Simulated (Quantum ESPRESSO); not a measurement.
## Angle-resolved view of monolayer GeS, strain -4 %

Wanted: the bands by layer, the work function or ionisation potential, and valence spectra of monolayer GeS, strain -4 %.

Main program and level: Quantum ESPRESSO 7.5; DFT, PBEsol, plane waves, ultrasoft GBRV pseudopotentials, scalar-relativistic.

This is a report of a sequence of runs, with most program output left out.

## Step 1: Starting point

Symmetry: Pnma, No. 62, orthorhombic system. Conventional cell: a = 10.481 Å, b = 3.646 Å, c = 4.299 Å, α = 90.00°, β = 90.00°, γ = 90.00°. Nearest to Ge lie 3 S at 2.44 to 2.45 Å. S has 3 Ge at 2.44 to 2.45 Å nearest. Farther neighbours and most contacts between anions are not listed.

Structure file:

```
CELL_PARAMETERS angstrom
10.48100 0.00000 0.00000
0.00000 3.64600 0.00000
0.00000 0.00000 4.29900
ATOMIC_POSITIONS crystal
Ge 0.87790 0.75000 0.87230
Ge 0.62210 0.25000 0.37230
Ge 0.37790 0.75000 0.62770
Ge 0.12210 0.25000 0.12770
S 0.15050 0.75000 0.49770
S 0.34950 0.25000 0.99770
S 0.65050 0.75000 0.00230
S 0.84950 0.25000 0.50230
```

## Step 2: Projected DOS and spectra

projwfc.x splits the states by atom and shell, which the spectra need, since each shell has its own cross section.

File projwfc.in:

```
&projwfc
  prefix = 'pes'
  outdir = './tmp'
  filpdos = 'pes'
  ngauss = 0
  degauss = 0.00735
  DeltaE = 0.05
  Emin = -22.13
  Emax = 19.87
/
```

Started as:

```bash
$ OMP_NUM_THREADS=1 mpirun -n 4 projwfc.x -nk 4 -in projwfc.in > projwfc.out
```

Run time: 3.4 s. Hardware: 4 MPI ranks of Arm Neoverse V1, shared host; 14 s of CPU time.

This step gave:

```yaml
zero_of_energy: valence-band maximum
gap_from_the_dos_mesh: 1.052 eV
share_of_occupied_states_in_no_projected_shell: 0.0035 of the occupied states in the window
```

Simulated valence spectra by photon energy, shown to 13 eV, since a deeper line would dwarf them at some energies; the 100 % can be that line's tail at the edge; this run's widths, added to any smearing of the DOS itself: Gaussian 0.3 eV, Lorentzian 0.2 eV. Table of intensity by binding energy, zero at the valence-band maximum; values in % of the maximum within 13 eV:

```
binding energy (eV)  21.2 eV  100 eV  1486.7 eV  5414.7 eV
               -1.0     1.63    2.00      0.920      0.760
               -0.5     3.17    3.69       1.75       1.54
                0.0     17.1    19.5       9.67       9.38
                0.5     49.1    53.8       27.6       26.8
                1.0     69.0    71.0       35.9       32.3
                1.5     65.3    65.4       31.5       26.4
                2.0     89.2    88.9       34.3       22.9
                2.5     98.9    98.2       35.4       20.9
                3.0     86.1    83.6       31.9       19.2
                3.5     85.2    80.7       32.2       19.8
                4.0     83.2    77.3       31.9       19.8
                4.5     68.4    62.7       27.5       17.9
                5.0     50.2    47.0       22.7       16.5
                5.5     18.1    19.3       11.2       10.1
                6.0     9.50    16.1       12.8       15.0
                6.5     8.52    16.0       12.8       15.4
                7.0     13.9    26.6       22.0       27.2
                7.5     20.9    39.1       33.2       42.6
                8.0     29.0    54.7       48.6       64.7
                8.5     27.0    50.2       44.7       60.1
                9.0     7.18    13.7       11.6       15.2
                9.5     1.43    3.51       2.56       2.96
               10.0    0.778    2.56       1.71       1.76
               10.5    0.536    2.46       1.63       1.56
               11.0    0.407    2.83       2.00       1.87
               11.5        -    4.20       3.35       3.17
               12.0        -    14.2       13.3       13.1
               12.5        -    89.5       89.1       88.8
```

Recipe: projected DOS times atomic cross section and asymmetry factor (unpolarised light, 54.7° from the beam), occupied states only, a Lorentzian width of 0.2 eV growing by 0 eV per eV of binding energy, and a resolution of 0.3 eV. Curves are cut 10 eV under the photon energy, above any shell that the free atom's threshold puts out of reach, or at the lower edge of the window: 11.2 eV at 21.2 eV, 24.7 eV at 100 eV, 24.7 eV at 1486.7 eV and 24.7 eV at 5414.7 eV. Matrix elements of the solid and inelastic losses aren't modelled, nor non-dipole terms, which matter above 3 keV.

Share of each shell in the spectrum's area (%), by photon energy:

```
shell  21.2 eV  100 eV  1486.7 eV  5414.7 eV
Ge 3d      0.0    88.6       77.9       39.4
Ge 4s      0.1     1.1        6.0       27.6
Ge 4p     20.7     0.4        3.3        6.8
 S 3s      0.0     2.6        7.7       21.7
 S 3p     79.3     7.3        5.1        4.5
```

## Step 3: Relaxation

System of this step: GeS. The cell holds 4 atoms: 2 Ge and 2 S. Cell: a = 3.500 Å, b = 4.127 Å, c = 17.681 Å, α = 90.0°, β = 90.0°, γ = 90.0°. It derives from GeS. How the cell was made: sheets cut from a layered crystal; 1 sheet; biaxial strain (%): -4. Regions: L1, 2 atoms (1 S and 1 Ge); L2, 2 atoms (1 Ge and 1 S). Vacuum lies along c.

Levels and vacuum steps follow bond lengths, so the atoms are relaxed first. A dispersion term is on.

File relax.in:

```
&control
  calculation = 'relax'
  prefix = 'pes'
  outdir = './tmp'
  pseudo_dir = './pp'
  tprnfor = .true.
  nstep = 45
  forc_conv_thr = 0.00117
/
&system
  ibrav = 0
  nat = 4
  ntyp = 2
  ecutwfc = 40.0
  ecutrho = 200.0
  occupations = 'smearing'
  nbnd = 28
  smearing = 'fd'
  degauss = 0.00147
  vdw_corr = 'dft-d3'
  dftd3_version = 4
/
&electrons
  conv_thr = 2.4e-08
  mixing_beta = 0.3
  electron_maxstep = 120
  mixing_mode = 'local-TF'
/
&ions
/
ATOMIC_SPECIES
Ge 72.6300 ge_pbesol_v1.4.uspp.F.UPF
S 32.0600 s_pbesol_v1.4.uspp.F.UPF
CELL_PARAMETERS angstrom
 3.500160000 0.000000000 0.000000000
 0.000000000 4.127040000 0.000000000
 0.000000000 0.000000000 17.681039800
ATOMIC_POSITIONS crystal
Ge 0.750000000 0.627700000 0.575816802
S 0.250000000 0.997700000 0.558981797
S 0.750000000 0.497700000 0.441018203
Ge 0.250000000 0.127700000 0.424183198
K_POINTS automatic
6 6 1 0 0 0
```

Started as:

```bash
$ OMP_NUM_THREADS=1 mpirun -n 4 pw.x -nk 4 -in relax.in > relax.out
```

The job ended after 5 min (4 MPI ranks).

The steps of the relaxation:

```
step  energy less that of the first step (eV)  largest force (eV/Å)
   1                                   0.0000                0.6307
   2                                  -0.0280                0.4596
   3                                  -0.0486                0.2825
   4                                  -0.0624                0.0895
   5                                  -0.0632                0.0722
   6                                  -0.0635                0.0614
   7                                  -0.0638                0.0451
   8                                  -0.0642                0.0502
   9                                  -0.0644                0.0652
  10                                  -0.0648                0.0759
  11                                  -0.0653                0.0820
  12                                  -0.0661                0.0841
  13                                  -0.0671                0.0793
  14                                  -0.0681                0.0667
  15                                  -0.0686                0.0394
```

The atoms that moved most (Å):

```
atom     dx      dy      dz  length
 Ge1  0.000  -0.065  -0.076   0.100
 Ge4  0.000  -0.065   0.076   0.100
  S3  0.000   0.065  -0.057   0.087
  S2  0.000   0.065   0.057   0.087
```

A gap read on the k-mesh alone can miss the band edges.

This step gave:

| Item | Value |
| --- | --- |
| free energy | -6456.0305 eV |
| Fermi energy | 0.01805 eV |
| gap on the k-mesh | 1.111 eV |

The relaxation ends 17 meV an atom lower, with a largest force of 0.039 eV/Å.

## Step 4: Self-consistent run

The self-consistent run comes first.

File scf.in:

```
&control
  calculation = 'scf'
  prefix = 'pes'
  outdir = './tmp'
  pseudo_dir = './pp'
  tprnfor = .true.
/
&system
  ibrav = 0
  nat = 4
  ntyp = 2
  ecutwfc = 40.0
  ecutrho = 200.0
  occupations = 'smearing'
  nbnd = 28
  smearing = 'fd'
  degauss = 0.00147
/
&electrons
  conv_thr = 2.4e-08
  mixing_beta = 0.3
  electron_maxstep = 120
  mixing_mode = 'local-TF'
/
ATOMIC_SPECIES
Ge 72.6300 ge_pbesol_v1.4.uspp.F.UPF
S 32.0600 s_pbesol_v1.4.uspp.F.UPF
CELL_PARAMETERS angstrom
 3.500160090 0.000000000 0.000000000
 0.000000000 4.127038770 0.000000000
 0.000000000 0.000000000 17.681041210
ATOMIC_POSITIONS crystal
Ge 0.750000000 0.611933500 0.571492530
S 0.250000000 1.013466500 0.562223880
S 0.750000000 0.513466500 0.437776120
Ge 0.250000000 0.111933500 0.428507470
K_POINTS automatic
8 6 1 0 0 0
```

Started as:

```bash
$ OMP_NUM_THREADS=1 mpirun -n 4 pw.x -nk 4 -in scf.in > scf.out
```

Wall time 32 s (4 MPI ranks).

This step gave:

```
free energy       : -6455.3721 eV
Fermi energy      : -0.1087 eV
gap on the k-mesh : 1.010 eV
```

## Step 5: Planar potential and vacuum level

pp.x writes the bare plus Hartree potential and average.x takes its planar mean, whose flat part in the vacuum is the vacuum level.

File pp.in:

```
&inputpp
  prefix = 'pes'
  outdir = './tmp'
  filplot = 'v.dat'
  plot_num = 11
/
```

File average.in:

```
1
v.dat
1.0
400
3
3.779
```

Started as:

```bash
$ OMP_NUM_THREADS=1 pp.x -in pp.in > pp.out
$ OMP_NUM_THREADS=1 average.x < average.in > average.out
```

Run time: 2.2 s. Hardware: 1 MPI rank.

This step gave:

| Item | Value |
| --- | --- |
| ionisation potential, upper face | 4.342 eV |
| upper vacuum level less the lowest empty level (Kohn–Sham affinity) | 3.539 eV |
| ionisation potential, lower face | 4.342 eV |
| gap on the path | 0.8030 eV |

From the valence-band maximum. The planar mean, electrostatic potential by z:

```
z (Å)  planar mean, electrostatic potential (eV)
  0.0                                       4.34
  0.5                                       4.34
  1.0                                       4.34
  1.5                                       4.34
  2.0                                       4.34
  2.5                                       4.34
  3.0                                       4.34
  3.5                                       4.34
  4.0                                       4.34
  4.5                                       4.34
  5.0                                       4.32
  5.5                                       4.25
  6.0                                       3.91
  6.5                                       2.43
  7.0                                      -3.79
  7.5                                      -13.7
  8.0                                      -12.3
  8.5                                      -1.13
  9.0                                      0.569
  9.5                                      -8.00
 10.0                                      -15.1
 10.5                                      -7.62
 11.0                                       1.03
 11.5                                       3.60
 12.0                                       4.18
 12.5                                       4.30
 13.0                                       4.33
 13.5                                       4.34
 14.0                                       4.34
 14.5                                       4.34
 15.0                                       4.34
 15.5                                       4.34
 16.0                                       4.34
 16.5                                       4.34
 17.0                                       4.34
 17.5                                       4.34
```

(Continued in part 2 of 3.)

[Logs are printed without paths, hosts, clocks, repeated set-up lines and the standing remarks that a program may print on its own settings, such as how far it seeks lower states.]

[Hosts, paths, dates, database ids (printed as entryN), source tags and the programs' standing remarks are cut or masked in the printed files.]

[Maps of the electrostatic potential energy from the unnamed code leave out the sawtooth potential of an applied field or a dipole correction, so their vacuum need not be flat; work functions include it.]
